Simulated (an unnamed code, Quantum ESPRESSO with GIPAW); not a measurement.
# From a shielding tensor to span, skew and asymmetry: 29Si in SiC (Moissanite 6H)

A GIPAW calculation (PBEsol, plane-wave PAW, Quantum ESPRESSO with GIPAW in a patched development version; no macroscopic shape term) gives this shielding tensor, in ppm and Cartesian axes, for one Si site of SiC (Moissanite 6H) (atom 5; SiC4; site symmetry 3m):

```
    357.62        0.00        0.00
      0.00      357.62        0.00
      0.00        0.00      345.36
```

The cell is the P6_3mc form of a database entry, atoms relaxed, static and at 0 K.

Reference lines, from the same functional and files: 29Si bound to N, or without O or F neighbours: δ = (329.7 − σ) / 1.076, zero at TMS, fitted to 5 measured values, from LiSiNO, Si2N2O and Si3N4, with a scatter of 3.6 ppm r.m.s. (this compound left out), with σ taken with the shape term of a sphere (5.5 ppm here). Kinds of site that fitted badly were split off after the misses were seen, so the scatter is that of the points kept.

**Task.** Find the isotropic shielding, the principal values, span and skew, and the reduced anisotropy and asymmetry, and turn them into shifts.

1. The isotropic value is a third of the trace: (357.62 + 357.62 + 345.36) / 3 = 353.5 ppm.

2. Line positions depend to first order on the symmetric part alone, (σ + σᵀ)/2, which here differs from the tensor by rounding at most. Less the isotropic value it is

```
      4.09        0.00        0.00
      0.00        4.09        0.00
      0.00        0.00       -8.17
```

3. For this traceless matrix D, let p = tr(D²)/6 = 16.70 and q = det(D)/2 = -68.25. With φ = arccos(q / p^(3/2)) / 3 = 60.00°, the eigenvalues are 2√p cos(φ + 120°·m): 4.1, 4.1 and -8.2. So σ11 = 345.4, σ22 = 357.6 and σ33 = 357.6 ppm.

4. Span Ω = σ33 − σ11 = 12.3 ppm. Skew κ = 3(σ_iso − σ22)/Ω = -1.00.

5. In the Haeberlen order, zz is the value farthest from σ_iso (345.4), yy the nearest (357.6). The reduced anisotropy is σ_zz − σ_iso = -8.2 ppm and η = (σ_yy − σ_xx)/(σ_zz − σ_iso) = 0.00. η = 0 and κ = ±1 follow from the axis through the site.

6. On the shift scale δ = (329.7 − σ − 5.5) / 1.076: δ_iso = -27.2 ppm, δ11 = -19.6, δ22 = -31.0, δ33 = -31.0 ppm. From the shielding alone, a static powder pattern of a rigid site has its edges at δ11 and δ33 and its peak at δ22. The line's scatter, 3.6 ppm, is the least error to expect on δ_iso. The slope was fitted to isotropic values, so its use on principal values is an assumption. The sphere's term is a rough estimate taken as isotropic; its anisotropy can move the principal values by a few ppm, most in hexagonal and trigonal cells, where this build's susceptibility is unreliable.

Wall times in the study that this comes from, which may hold more runs than are used here (PBEsol, SiC, 12 atoms, k-mesh 10×10×2, cutoff 55 Ry), all on 4 MPI ranks of Arm Neoverse V1, shared host:

| program | run | wall time |
| --- | --- | --- |
| Quantum ESPRESSO's pw.x | SCF | 2 min |
| Quantum ESPRESSO's gipaw.x | NMR shieldings | 13 min |

Each time is that of one step. Some steps read the files of earlier runs, which need not all be listed here.

[Banner, clock, file and message-heading lines were taken out of the pw.x and gipaw.x logs.]

[Logs are printed without paths, hosts, clocks, repeated set-up lines and the standing remarks that a program may print on its own settings, such as how far it seeks lower states.]

[Hosts, paths, dates, database ids (printed as entryN), source tags and the programs' standing remarks are cut or masked in the printed files.]

[This study's Quantum ESPRESSO runs used a patched development version (8.0dev).]
